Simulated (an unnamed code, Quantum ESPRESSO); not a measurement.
# Mode couplings of Nb (Im-3m) in a second program, part 3 of 5

Each step names its level of theory.

So far, highest frequency, solved or plainly interpolated (cm⁻¹): step 4 (phonons and couplings with ph.x: Fermi–Dirac smearing of …) 186. The relaxed cell has a = 3.309 Å (conventional setting).

## Step 5: Deformation potentials: PseudoDojo files, cutoff 1115.67 eV, Fermi–Dirac smearing of 0.1 eV

The exported deformation potentials allow the same Gaussian double-delta sums that other programs print.

This step: DFT PBE, scalar-relativistic, plane waves, PseudoDojo norm-conserving pseudopotentials (unnamed code).

Input file input.yaml:

```yaml
crystal:
  lattice:
    - [-1.6545348056, 1.6545348056, 1.6545348056]
    - [1.6545348056, -1.6545348056, 1.6545348056]
    - [1.6545348056, 1.6545348056, -1.6545348056]
  atoms:
    - { symbol: Nb, position: [0.0, 0.0, 0.0] }
kpoints:
  mp_grid: { grid: [10, 10, 10] }
hamiltonian:
  xc: pbe
  pseudopotentials: { kind: nc, accuracy: standard }
scf:
  occupations: { method: fermi_dirac, width: 0.1 }
  n_extra_bands: 10
output:
  eigenvalues: true
basis:
  ecutwfc: 1115.667
phonons:
  method: dfpt
  qmesh: [2, 2, 2]
  temperatures: { t_max: 1000, t_step: 50 }
  qpath:
    path:
      - [[0.0, 0.0, 0.0], [0.5, -0.5, 0.5], [0.0, 0.0, 0.5], [0.0, 0.0, 0.0], [0.25, 0.25, 0.25], [0.5, -0.5, 0.5]]
      - [[0.25, 0.25, 0.25], [0.0, 0.0, 0.5]]
    npoints: 10
  electron_phonon_deformation_potentials: { window_half_width: 2.5 }
```

Run with:

```
$ dft run input.yaml --threads 4 --pin off --max-ram 8192MiB --backend cpu --events-out ev --progress --plain --runs-dir out
```

Numbers of over 12 decimals in the logs are rounded to 6 here.

Output:

```text
[...]
Crystal: 1 atoms, lattice volume = 18.117 Å³
Basis set: ecut = 1115.667 eV, 1505 PW (Γ), exchange–correlation on 64×64×64 points (8 copies of the dense FFT grid, shifted against one another)
Bands: 17, of which v1, the nominal top of the filled ones, is band 7 counted from 1 (6 counted from 0)
Symmetry: 48 space group operations
k-points: 47 of 1000
[...]
SCF iter   1: F=—  HF=-1695.338631 eV  |F-HF|=—  |Δ(HF+E_count)|=         —  Δρ=7.89e-2  dr2=1.25e0  ethr=3.10e-3  ⟨swp⟩=6.1  Hψ=5222  notcnv=0  defer=41
[...]
SCF iter   7: F=-1694.896121 eV  HF=-1694.896121 eV  |F-HF|=1.36e-12  |Δ(HF+E_count)|=  6.83e-10  Δρ=2.15e-7  dr2=2.72e-12  ethr=1.00e-12  ⟨swp⟩=14.2  Hψ=6258  notcnv=0
SCF 1 converged in 7 iterations: F = -1694.896121 eV  dr2 = 2.72e-12
NSCF: frozen V_eff on 47 k-points
WARN: eigensolver did not converge in 11 slots of this pass, the one above among them; of largest residual over every band (k=41): 1 band(s) unlocked (lowest unlocked band 16, counted from 0; max residual 5.45e-4 eV among the unlocked bands, 5.45e-4 eV over every band); of lowest unlocked band (k=5): band 16
[...]
DFPT response loops at q = (0, 0, 0) (fractional): preconditioner auto → Kerker (q_TF=auto, 2.581 Å⁻¹) (partly filled bands, converged f_vac=0.000); β = 1.00, the filter's whole step (`scf.mixing.beta` (0.50) is not read by the response loops under this deck's `scf.mixing.preconditioner`; to damp them name `kerker` or `kerker_dos`, under which they read `scf.mixing.beta`, and type it under 1.00, their step now; both keys bind the ground state too); Anderson in place of MSR1; while a model of the screening serves, it and β = 1 on shorter waves in the place of filter and β
[...]
SCF converged after 7 iterations
Free energy (F): -1694.896121 eV
[...]
Internal energy: -1694.837187 eV  (E = F + TS)
E sigma→0 (E₀):  -1694.866654 eV
Entropy (-TS):   -0.058933 eV (-58.933 meV/atom)
Fermi energy:    17.905216 eV
[...]
--- Band table (eV; the first three rows and the last of 47) ---
  k-point 0: bands = [... 3 lower, -11.8107, 11.9647, 18.2360, 18.2360, 18.2360, 21.1223, 21.1223, 32.1461, ... 6 higher]
  k-point 1: bands = [... 3 lower, -11.8119, 12.3658, 17.9929, 18.1643, 18.6268, 20.7909, 21.1272, 32.4507, ... 6 higher]
  k-point 2: bands = [... 3 lower, -11.8149, 13.3720, 17.4224, 17.8582, 19.7501, 20.5230, 21.1938, 32.6701, ... 6 higher]
  k-point 46: bands = [... 3 lower, -12.7237, 14.1735, 14.1735, 23.4373, 23.4373, 23.4373, 26.9130, 26.9130, ... 6 higher]
--- Phonons (Γ-DFPT): 1 representative perturbation + reference (Σ response iterations 2) ---
  ASR residual: 3.485e-4 → 0.000e0 eV/Å²; symmetrization residual: 1.626e-19 eV/Å²
  ASR residual per site (eV/Å²): 3.48e-4
  Γ frequencies (cm⁻¹): 0.00 0.00 0.00
--- Phonons (arbitrary-q DFPT): 3 irreducible q on the 2×2×2 mesh ---
  q = [0.0000, 0.0000, 0.0000] (star 1, of the zone-centre solve; hermiticity 4.89e-25, symmetrization 7.78e-16): -0.00 -0.00 -0.00
  q = [0.0000, 0.0000, -0.5000] (star 6, 2 solved perturbations in 342 linear systems a pass and spin channel, the states on 171 of 1000 k-point pairs; hermiticity 1.52e-14, symmetrization 2.20e-13): 120.12 155.87 159.46
  q = [-0.5000, -0.5000, -0.5000] (star 1, 1 solved perturbation in 88 linear systems a pass and spin channel, the states on 47 of 1000 k-point pairs; hermiticity 7.93e-15, symmetrization 4.37e-13): 204.74 204.74 204.74
  sum rule: each row above includes the acoustic sum rule's correction from the zone centre's row sums; it moved no ω² by more than (1.01 cm⁻¹)²
  mesh force constants: q→R imaginary residual 0.00e0; ASR residual 3.485e-4 → 0.000e0 eV/Å²; symmetrization residual 7.105e-15 eV/Å²
  interpolated dispersion: 62 rows × 3 modes
  density of states and harmonic sums: on the 26×26×26 q-mesh, interpolated from the force constants of a 2×2×2 supercell (no non-analytic term)
  largest difference from the sums on the solved wave vectors: F 7.20e-2 eV, S 1.04e-4 and C_V 3.23e-5 eV/K
  zero-point energy: 0.026540 eV/cell   skipped modes (ω ≤ 0): 3   left out of the sums: 5.69e-5 of the cell's modes: C_V's classical limit lies that fraction below 3 k_B per atom; for a crystal, a wire or a layer, F and S can be off by more, and a phonons.interpolated_qmesh denser along its periods is the remedy for the sampling
Electron–phonon deformation potentials of 2 wavevectors written to <dir>
```

Wall time 13 s (4 threads of Intel Xeon Platinum 8175M at 2.50GHz (Skylake/Cascade Lake), shared host); peak memory 1.4 GiB.

Numbers from this step:

- zero point energy: 0.02654 eV/cell
- share of imaginary modes in the plain interpolation between solved wavevectors: 0
- highest frequency, solved or plainly interpolated: 204.7 cm⁻¹
- Debye temperature (second moment): 271 K

Allen's double-delta sum on the run's k mesh, delta = exp(-(x/sigma)^2)/(sigma sqrt(pi)); at the zone centre the sum is no linewidth. Double-delta sums:

```
  q1    q2    q3  star  mode  omega (meV)  lambda_q, sigma 0.05 eV  lambda_q, sigma 0.1 eV  lambda_q, sigma 0.2 eV  lambda_q, sigma 0.3 eV  lambda_q, sigma 0.4 eV  half width at sigma 0.2 (meV)  <D²> at sigma 0.2 ((eV/Å)²)  nesting at sigma 0.2 (1/eV²)
   0     0  -0.5     6     1        14.89                   0.3108                  0.8279                  0.6339                   0.515                  0.4376                         0.4305                         2.47                         1.233
   0     0  -0.5     6     2        19.32                   0.1501                   0.426                  0.3777                   0.327                  0.2756                         0.4319                        2.478                         1.233
   0     0  -0.5     6     3        19.77                   0.7593                   1.295                   1.145                   0.947                  0.7831                          1.371                        7.864                         1.233
-0.5  -0.5  -0.5     1     1        25.39                   0.1481                  0.2525                  0.1408                  0.1472                  0.1553                         0.2779                        2.505                        0.7847
-0.5  -0.5  -0.5     1     2        25.39                   0.1481                  0.2525                  0.1408                  0.1472                  0.1553                         0.2779                        2.505                        0.7847
-0.5  -0.5  -0.5     1     3        25.39                   0.1481                  0.2525                  0.1408                  0.1472                  0.1553                         0.2779                        2.505                        0.7847
```

Mean over the q mesh without its centre; few wavevectors enter, so none of the widths can be taken as converged. Table of coupling constant λ, lambda by Gaussian width:

| Gaussian width (eV) | coupling constant λ, lambda |
| --- | --- |
| 0.050 | 1.11 |
| 0.100 | 2.29 |
| 0.200 | 1.91 |
| 0.300 | 1.60 |
| 0.400 | 1.35 |

Among the solved wavevectors the lowest mode, translations apart, is 120 cm⁻¹, so these are real on this k mesh.

[end of part 3 of 5]

[Logs are printed without paths, hosts, clocks, repeated set-up lines and the standing remarks that a program may print on its own settings, such as how far it seeks lower states.]

[Hosts, paths, dates, database ids (printed as entryN), source tags and the programs' standing remarks are cut or masked in the printed files.]

[This study's Quantum ESPRESSO runs used version 7.5.]
